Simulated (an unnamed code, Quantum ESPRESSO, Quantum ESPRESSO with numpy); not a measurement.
# Quantum ESPRESSO and the unnamed code on the carriers of MgS, part 3 of 5

Wanted: the same band-edge quantities of MgS from two programs at one cell.

Quantum ESPRESSO 7.5 and the unnamed code; DFT LDA, scalar-relativistic, plane waves, GBRV ultrasoft pseudopotentials (the session's first sound run).

So far. Step 2 (Ground state, Quantum ESPRESSO): At this level the gap is 3.35 eV on the k-mesh of the self-consistent run, which can miss the band edges. Step 4 (Effective masses, Quantum ESPRESSO): The refined gap is 3.349 eV, within a few meV of the value on the ground-state mesh.

### 5. Transport from the interpolated bands, Quantum ESPRESSO

The bands are interpolated by star functions and summed on a fine mesh. With rigid bands and one relaxation time τ, the Seebeck coefficient is free of τ and the conductivities scale with it.

This step: DFT LDA, scalar-relativistic, plane waves, GBRV ultrasoft pseudopotentials (Quantum ESPRESSO with numpy post-processing).

Numbers from this step:

| Quantity | Value |
| --- | --- |
| hole density-of-states mass at 300 K | 1.61 m_e, all valleys |
| electron density-of-states mass at 300 K | 0.255 m_e, all valleys; rough where light |
| gap used | 3.349 eV |

Mean of the diagonal. The Seebeck coefficient by n-type doping:

```
n-type doping (cm^-3)  300 K (μV/K)  600 K (μV/K)  900 K (μV/K)
               1.0e17          -513          -606          -661
               1.0e18          -317          -408          -463
               3.0e18          -227          -315          -369
               1.0e19          -139          -218          -269
               3.0e19         -77.3          -138          -183
               1.0e20         -37.6         -73.2          -106
               3.0e20           -19         -38.8         -62.2
               1.0e21         -31.7           -56             -
```

Mean of the diagonal. Seebeck coefficient against p-type doping:

```
p-type doping (cm^-3)  300 K (μV/K)  600 K (μV/K)  900 K (μV/K)
               1.0e17           767           909           999
               1.0e18           568           711           801
               3.0e18           474           616           706
               1.0e19           372           513           603
               3.0e19           281           420           509
               1.0e20           190           322           408
               3.0e20           129           242           319
               1.0e21          94.2           171           233
```

Settings: bands on 18×18×10 points, 1432 star functions (5 a point), sums on 108×108×60; no shift of the gap.

### 6. Deformation potentials, Quantum ESPRESSO

Levels of different cells share no zero. Differences between bands need none; single edges are taken against the potential at the nuclei and a deep semicore band.

This step gave:

```
modulus for uniform scaling (Voigt)     : 61.8 GPa
conduction volume potential             : -2.397 eV, from the deepest semicore band
valence volume potential                : 2.6 eV, from the deepest semicore band
longitudinal constants                  : 89.7, 89.7, 81.8 GPa, along x, y and z of the run's Cartesian frame, ions relaxed
effective acoustic potentials           : 2.6, 3.74 eV, electrons and holes, as the scattering model takes them: the volume part, with a shear part where a uniaxial potential or b and d were obtained; below cubic symmetry the r.m.s. over the strain directions that were run, each counted once
bulk modulus                            : 61.5 GPa
volume deformation potential of the gap : -4.997 eV, dE_gap/dlnV
pressure coefficient of the gap         : 74.7 meV/GPa
```

Central differences at +-0.01; hydro per unit volume strain; mean over a degenerate set; potential at the nuclei: smooth potential under a Gaussian of 0.2 Å, mean over atoms; neither reference gives absolute potentials. Deformation, by row:

```
strain        band  point  kx (Å⁻¹)  ky (Å⁻¹)  kz (Å⁻¹)  dE/d(strain), from the electrostatic potential at the nuclei (eV)  the same from the deepest semicore band (eV)  lowest branch less the mean (eV)  highest branch less the mean (eV)
 hydro  conduction      Γ         0         0         0                                                             -3.331                                        -2.397                                 -                                  -
 hydro     valence      Γ         0         0         0                                                              1.667                                           2.6                                 -                                  -
    xx  conduction      Γ         0         0         0                                                             -3.109                                        -2.082                                 -                                  -
    xx     valence      Γ         0         0         0                                                              3.859                                         4.885                                 -                                  -
    zz  conduction      Γ         0         0         0                                                             -3.769                                        -3.022                                 -                                  -
    zz     valence      Γ         0         0         0                                                             -2.775                                        -2.028                                 -                                  -
```

One per cent more volume, by uniform scaling, moves the gap of 3.35 eV by -50 meV.

### 7. Zone-centre phonons and dielectric response, Quantum ESPRESSO

The response to fields and displacements at Γ gives ε∞, the Born charges and the optical modes.

This step: DFT LDA, scalar-relativistic, plane waves, GBRV ultrasoft pseudopotentials (Quantum ESPRESSO 7.5).

ph.in reads:

```
phonons
 &inputph
    prefix='x',
    outdir='./tmp',
    fildyn='g.dyn',
    tr2_ph=1.0d-16,
    epsil=.true.,
 /
0.000000000 0.000000000 0.000000000
```

scf.in reads:

```
 &control
    calculation='scf',
    prefix='x',
    outdir='./tmp',
    pseudo_dir='./pseudo',
    tprnfor=.true.,
    tstress=.true.,
 /
 &system
    ibrav=0,
    nat=4,
    ntyp=2,
    ecutwfc=45.0,
    ecutrho=270.0,
    occupations='fixed',
    nbnd=18,
 /
 &electrons
    conv_thr=1.0d-12,
    mixing_beta=0.7,
    electron_maxstep=100,
 /
ATOMIC_SPECIES
 Mg     24.3050  Mg.upf
 S      32.0600  S.upf
CELL_PARAMETERS angstrom
     3.984064570    0.000000000    0.000000000
    -1.992032285    3.450301127    0.000000000
     0.000000000    0.000000000    6.356290860
ATOMIC_POSITIONS crystal
 Mg     0.666666667   0.333333333   0.496539184
 Mg     0.333333333   0.666666667   0.996539184
 S      0.333333333   0.666666667   0.378459815
 S      0.666666667   0.333333333   0.878459816
K_POINTS automatic
 6 6 4 0 0 0
```

Started as:

```console
$ OMP_NUM_THREADS=1 mpirun -n 4 ph.x -nk 4 -in ph.in > ph.out
```

The log of the run:

```text
[banner, memory and clock lines left out]
Program PHONON v.7.5

     ./tmp/x.save/

     IMPORTANT: XC functional enforced from input :
     Exchange-correlation= PZ
                           (   1   1   0   0   0   0   0)
     Any further DFT definition will be discarded
     Please, verify this is what you really want

     G-vector sticks info

     Reading collected, re-writing distributed wavefunctions in ./tmp/

     Number and degeneracy of irreps per q-point
       N         xq(1)         xq(2)         xq(3)   N irreps
       1   0.000000000   0.000000000   0.000000000       8
        1   1   1   1   2   2   2   2

     Calculation of q =    0.0000000   0.0000000   0.0000000

     phonons

     bravais-lattice index     =            0
     lattice parameter (alat)  =       7.5288  a.u.
     unit-cell volume          =     589.6356 (a.u.)^3
     number of atoms/cell      =            4
     number of atomic types    =            2
     kinetic-energy cut-off    =      45.0000  Ry
     charge density cut-off    =     270.0000  Ry
     convergence threshold     =      1.0E-16
     beta                      =       0.7000
     number of iterations used =            4
     Exchange-correlation= PZ
                           (   1   1   0   0   0   0   0)

     celldm(1)=    7.52879  celldm(2)=    0.00000  celldm(3)=    0.00000
     celldm(4)=    0.00000  celldm(5)=    0.00000  celldm(6)=    0.00000

     crystal axes: (cart. coord. in units of alat)
               a(1) = (  1.0000  0.0000  0.0000 )
               a(2) = ( -0.5000  0.8660  0.0000 )
               a(3) = (  0.0000  0.0000  1.5954 )

     reciprocal axes: (cart. coord. in units 2 pi/alat)
               b(1) = (  1.0000  0.5774 -0.0000 )
               b(2) = (  0.0000  1.1547  0.0000 )
               b(3) = (  0.0000 -0.0000  0.6268 )

     Atoms inside the unit cell:

     Cartesian axes

     site n.  atom      mass           positions (alat units)
        1  Mg     24.3050   tau(    1) = (    0.50000    0.28868    0.79219  )
        2  Mg     24.3050   tau(    2) = (   -0.00000    0.57735    1.58991  )
        3  S      32.0600   tau(    3) = (   -0.00000    0.57735    0.60381  )
        4  S      32.0600   tau(    4) = (    0.50000    0.28868    1.40152  )

     Computing dynamical matrix for
                    q = (   0.0000000   0.0000000   0.0000000 )

     13 Sym.Ops. (with q -> -q+G )

     G cutoff =  387.6631  (  44151 G-vectors)     FFT grid: ( 40, 40, 64)
     G cutoff =  258.4421  (  24045 G-vectors)  smooth grid: ( 36, 36, 54)
     number of k points=    21
                       cart. coord. in units 2pi/alat
        k(    1) = (   0.0000000   0.0000000   0.0000000), wk =   0.0138889
        k(    2) = (   0.0000000   0.0000000   0.1566977), wk =   0.0277778
        k(    3) = (   0.0000000   0.0000000  -0.3133954), wk =   0.0138889
        k(    4) = (   0.0000000   0.1924501   0.0000000), wk =   0.0833333
        k(    5) = (   0.0000000   0.1924501   0.1566977), wk =   0.1666667
        k(    6) = (   0.0000000   0.1924501  -0.3133954), wk =   0.0833333
        k(    7) = (   0.0000000   0.3849002   0.0000000), wk =   0.0833333
        k(    8) = (   0.0000000   0.3849002   0.1566977), wk =   0.1666667
        k(    9) = (   0.0000000   0.3849002  -0.3133954), wk =   0.0833333
        k(   10) = (   0.0000000  -0.5773503   0.0000000), wk =   0.0416667
        k(   11) = (   0.0000000  -0.5773503   0.1566977), wk =   0.0833333
        k(   12) = (   0.0000000  -0.5773503  -0.3133954), wk =   0.0416667
        k(   13) = (   0.1666667   0.2886751   0.0000000), wk =   0.0833333
        k(   14) = (   0.1666667   0.2886751   0.1566977), wk =   0.1666667
        k(   15) = (   0.1666667   0.2886751  -0.3133954), wk =   0.0833333
        k(   16) = (   0.1666667   0.4811252   0.0000000), wk =   0.1666667
        k(   17) = (   0.1666667   0.4811252   0.1566977), wk =   0.3333333
        k(   18) = (   0.1666667   0.4811252  -0.3133954), wk =   0.1666667
        k(   19) = (   0.3333333   0.5773503   0.0000000), wk =   0.0277778
        k(   20) = (   0.3333333   0.5773503   0.1566977), wk =   0.0555556
        k(   21) = (   0.3333333   0.5773503  -0.3133954), wk =   0.0277778

     PseudoPot. # 1 for Mg read from file:
     ./pseudo/Mg.upf
     Pseudo is Ultrasoft, Zval = 10.0
     Using radial grid of  821 points,  7 beta functions with:
                l(1) =   0
                l(2) =   0
                l(3) =   0
                l(4) =   1
                l(5) =   1
                l(6) =   2
                l(7) =   2
     Q(r) pseudized with  8 coefficients,  rinner =    1.200   1.200   1.200
                                                       1.200   1.200

     PseudoPot. # 2 for S  read from file:
     ./pseudo/S.upf
     Pseudo is Ultrasoft + core correction, Zval =  6.0
     Using radial grid of  907 points,  6 beta functions with:
                l(1) =   0
                l(2) =   0
                l(3) =   1
                l(4) =   1
                l(5) =   2
                l(6) =   2
     Q(r) pseudized with  8 coefficients,  rinner =    1.300   1.300   1.300
                                                       1.300   1.300

     Mode symmetry, C_6v (6mm)  point group:

     Electric field:
     Dielectric constant
     Born effective charges as d Force / d E

     Atomic displacements:
     There are    8 irreducible representations

     Representation     1      1 modes -  To be done

     Representation     2      1 modes -  To be done

     Representation     3      1 modes -  To be done

     Representation     4      1 modes -  To be done

     Representation     5      2 modes -  To be done

     Representation     6      2 modes -  To be done

     Representation     7      2 modes -  To be done

     Representation     8      2 modes -  To be done

     Alpha used in Ewald sum =   2.5000

     Electric Fields Calculation

      thresh= 1.000E-02 alpha_mix =  0.700 |ddv_scf|^2 =  2.187E-07

      thresh= 4.677E-05 alpha_mix =  0.700 |ddv_scf|^2 =  2.521E-08

      thresh= 1.588E-05 alpha_mix =  0.700 |ddv_scf|^2 =  1.179E-10

      thresh= 1.086E-06 alpha_mix =  0.700 |ddv_scf|^2 =  1.516E-12

      thresh= 1.231E-07 alpha_mix =  0.700 |ddv_scf|^2 =  1.669E-13

      thresh= 4.085E-08 alpha_mix =  0.700 |ddv_scf|^2 =  2.752E-15

      thresh= 5.246E-09 alpha_mix =  0.700 |ddv_scf|^2 =  4.154E-16

      thresh= 2.038E-09 alpha_mix =  0.700 |ddv_scf|^2 =  1.554E-18

     End of electric fields calculation

          Dielectric constant in cartesian axis

          (       4.201004046      -0.000000000       0.000000000 )
          (      -0.000000000       4.201004048       0.000000000 )
[...]
Ey  (        0.00000       -1.87275        0.00000 )
      Ez  (        0.00000        0.00000       -1.94111 )
           atom    4  S     Mean Z*:       -1.89554
      Ex  (       -1.87275        0.00000        0.00000 )
      Ey  (        0.00000       -1.87275        0.00000 )
      Ez  (       -0.00000       -0.00000       -1.94111 )

          Effective charges Sum: Mean:       -0.01866
             -0.02637        0.00000        0.00000
              0.00000       -0.02637       -0.00000
             -0.00000        0.00000       -0.00322

          Effective charges (d Force / dE) in cartesian axis with asr applied:
           atom    1  Mg    Mean Z*:        1.89087
      E*x (        1.86616        0.00000       -0.00000 )
      E*y (        0.00000        1.86616       -0.00000 )
      E*z (        0.00000        0.00000        1.94030 )
           atom    2  Mg    Mean Z*:        1.89087
      E*x (        1.86616       -0.00000        0.00000 )
      E*y (        0.00000        1.86616        0.00000 )
      E*z (        0.00000       -0.00000        1.94030 )
           atom    3  S     Mean Z*:       -1.89087
      E*x (       -1.86616       -0.00000        0.00000 )
      E*y (       -0.00000       -1.86616       -0.00000 )
      E*z (        0.00000        0.00000       -1.94030 )
           atom    4  S     Mean Z*:       -1.89087
      E*x (       -1.86616        0.00000        0.00000 )
      E*y (       -0.00000       -1.86616       -0.00000 )
      E*z (       -0.00000       -0.00000       -1.94030 )

     Representation #   1 mode #   1

     Self-consistent Calculation

      thresh= 1.000E-02 alpha_mix =  0.700 |ddv_scf|^2 =  4.657E-07

      thresh= 6.824E-05 alpha_mix =  0.700 |ddv_scf|^2 =  4.967E-08

      thresh= 2.229E-05 alpha_mix =  0.700 |ddv_scf|^2 =  5.866E-10

      thresh= 2.422E-06 alpha_mix =  0.700 |ddv_scf|^2 =  1.908E-12

      thresh= 1.381E-07 alpha_mix =  0.700 |ddv_scf|^2 =  1.495E-13

      thresh= 3.867E-08 alpha_mix =  0.700 |ddv_scf|^2 =  5.068E-15

      thresh= 7.119E-09 alpha_mix =  0.700 |ddv_scf|^2 =  3.088E-17

     End of self-consistent calculation

     Convergence has been achieved

     Representation #   2 mode #   2

     Self-consistent Calculation

      thresh= 1.000E-02 alpha_mix =  0.700 |ddv_scf|^2 =  5.686E-06

[...]
End of self-consistent calculation

     Convergence has been achieved

     Representation #   3 mode #   3

     Self-consistent Calculation

[...]
End of self-consistent calculation

     Convergence has been achieved

     Representation #   4 mode #   4

     Self-consistent Calculation

[...]
End of self-consistent calculation

     Convergence has been achieved

     Representation #   5 modes #   5   6

     Self-consistent Calculation

[...]
End of self-consistent calculation

     Convergence has been achieved

     Representation #   6 modes #   7   8

     Self-consistent Calculation

[...]
End of self-consistent calculation

     Convergence has been achieved

     Representation #   7 modes #   9  10

     Self-consistent Calculation

[...]
thresh= 4.303E-08 alpha_mix =  0.700 |ddv_scf|^2 =  3.001E-15

      thresh= 5.478E-09 alpha_mix =  0.700 |ddv_scf|^2 =  7.519E-17

     End of self-consistent calculation

     Convergence has been achieved

     Representation #   8 modes #  11  12

     Self-consistent Calculation

      thresh= 1.000E-02 alpha_mix =  0.700 |ddv_scf|^2 =  1.670E-07

      thresh= 4.087E-05 alpha_mix =  0.700 |ddv_scf|^2 =  2.391E-08

      thresh= 1.546E-05 alpha_mix =  0.700 |ddv_scf|^2 =  1.574E-10

      thresh= 1.255E-06 alpha_mix =  0.700 |ddv_scf|^2 =  9.300E-13

      thresh= 9.644E-08 alpha_mix =  0.700 |ddv_scf|^2 =  9.914E-15

      thresh= 9.957E-09 alpha_mix =  0.700 |ddv_scf|^2 =  2.061E-17

     End of self-consistent calculation

     Convergence has been achieved

     Number of q in the star =    1
     List of q in the star:
          1   0.000000000   0.000000000   0.000000000

          Dielectric constant in cartesian axis

          (       4.201004046      -0.000000000       0.000000000 )
          (      -0.000000000       4.201004048       0.000000000 )
          (       0.000000000       0.000000000       4.292548244 )

          Effective charges (d Force / dE) in cartesian axis without acoustic sum rule applied (asr)

           atom    1  Mg    Mean Z*:        1.88621
      Ex  (        1.85957        0.00000       -0.00000 )
      Ey  (        0.00000        1.85957       -0.00000 )
      Ez  (        0.00000        0.00000        1.93950 )
           atom    2  Mg    Mean Z*:        1.88621
      Ex  (        1.85957        0.00000        0.00000 )
      Ey  (        0.00000        1.85957        0.00000 )
      Ez  (        0.00000       -0.00000        1.93950 )
           atom    3  S     Mean Z*:       -1.89554
      Ex  (       -1.87275        0.00000        0.00000 )
      Ey  (        0.00000       -1.87275        0.00000 )
      Ez  (        0.00000        0.00000       -1.94111 )
           atom    4  S     Mean Z*:       -1.89554
      Ex  (       -1.87275        0.00000        0.00000 )
      Ey  (        0.00000       -1.87275        0.00000 )
      Ez  (       -0.00000       -0.00000       -1.94111 )

          Effective charges Sum: Mean:       -0.01866
             -0.02637        0.00000        0.00000
              0.00000       -0.02637       -0.00000
             -0.00000        0.00000       -0.00322

          Effective charges (d Force / dE) in cartesian axis with asr applied:
           atom    1  Mg    Mean Z*:        1.89087
      E*x (        1.86616        0.00000       -0.00000 )
      E*y (        0.00000        1.86616       -0.00000 )
      E*z (        0.00000        0.00000        1.94030 )
           atom    2  Mg    Mean Z*:        1.89087
      E*x (        1.86616       -0.00000        0.00000 )
      E*y (        0.00000        1.86616        0.00000 )
      E*z (        0.00000       -0.00000        1.94030 )
           atom    3  S     Mean Z*:       -1.89087
      E*x (       -1.86616       -0.00000        0.00000 )
      E*y (       -0.00000       -1.86616       -0.00000 )
      E*z (        0.00000        0.00000       -1.94030 )
           atom    4  S     Mean Z*:       -1.89087
      E*x (       -1.86616        0.00000        0.00000 )
      E*y (       -0.00000       -1.86616       -0.00000 )
      E*z (       -0.00000       -0.00000       -1.94030 )

     Diagonalizing the dynamical matrix

     q = (    0.000000000   0.000000000   0.000000000 )

 **************************************************************************
     freq (    1) =      -0.239065 [THz] =      -7.974353 [cm-1]
     freq (    2) =       0.258915 [THz] =       8.636488 [cm-1]
     freq (    3) =       0.258915 [THz] =       8.636488 [cm-1]
     freq (    4) =       2.545154 [THz] =      84.897196 [cm-1]
     freq (    5) =       2.545154 [THz] =      84.897196 [cm-1]
     freq (    6) =       7.922181 [THz] =     264.255502 [cm-1]
     freq (    7) =       9.806562 [THz] =     327.111697 [cm-1]
     freq (    8) =      10.038536 [THz] =     334.849506 [cm-1]
     freq (    9) =      10.335440 [THz] =     344.753184 [cm-1]
     freq (   10) =      10.335440 [THz] =     344.753184 [cm-1]
     freq (   11) =      10.461871 [THz] =     348.970440 [cm-1]
     freq (   12) =      10.461871 [THz] =     348.970440 [cm-1]
 **************************************************************************

     Mode symmetry, C_6v (6mm)  point group:

     freq (   1-   1) =         -8.0  [cm-1]   --> A_1             I+R
     freq (   2-   3) =          8.6  [cm-1]   --> E_1             I+R
     freq (   4-   5) =         84.9  [cm-1]   --> E_2             R
     freq (   6-   6) =        264.3  [cm-1]   --> B_1
     freq (   7-   7) =        327.1  [cm-1]   --> A_1             I+R
     freq (   8-   8) =        334.8  [cm-1]   --> B_1
     freq (   9-  10) =        344.8  [cm-1]   --> E_2             R
     freq (  11-  12) =        349.0  [cm-1]   --> E_1             I+R
```

ε∞:

```
4.20 0.00 0.00
0.00 4.20 0.00
0.00 0.00 4.29
```

Born charge (rows field, columns displacement), before the sum rule (e), principal values of the symmetric part by kind of site:

```
atom  atoms with these values    low  middle   high   mean
 Mg1                        2   1.86    1.86   1.94   1.89
  S3                        2  -1.94   -1.87  -1.87  -1.90
```

In full for Mg1:

```
1.86 0.00 0.00
0.00 1.86 0.00
0.00 0.00 1.94
```

[end of part 3 of 5]

[Launcher and loader lines and one remark on files are left out of these logs.]

[Logs are printed without paths, hosts, clocks, repeated set-up lines and the standing remarks that a program may print on its own settings, such as how far it seeks lower states.]

[Hosts, paths, dates, database ids (printed as entryN), source tags and the programs' standing remarks are cut or masked in the printed files.]
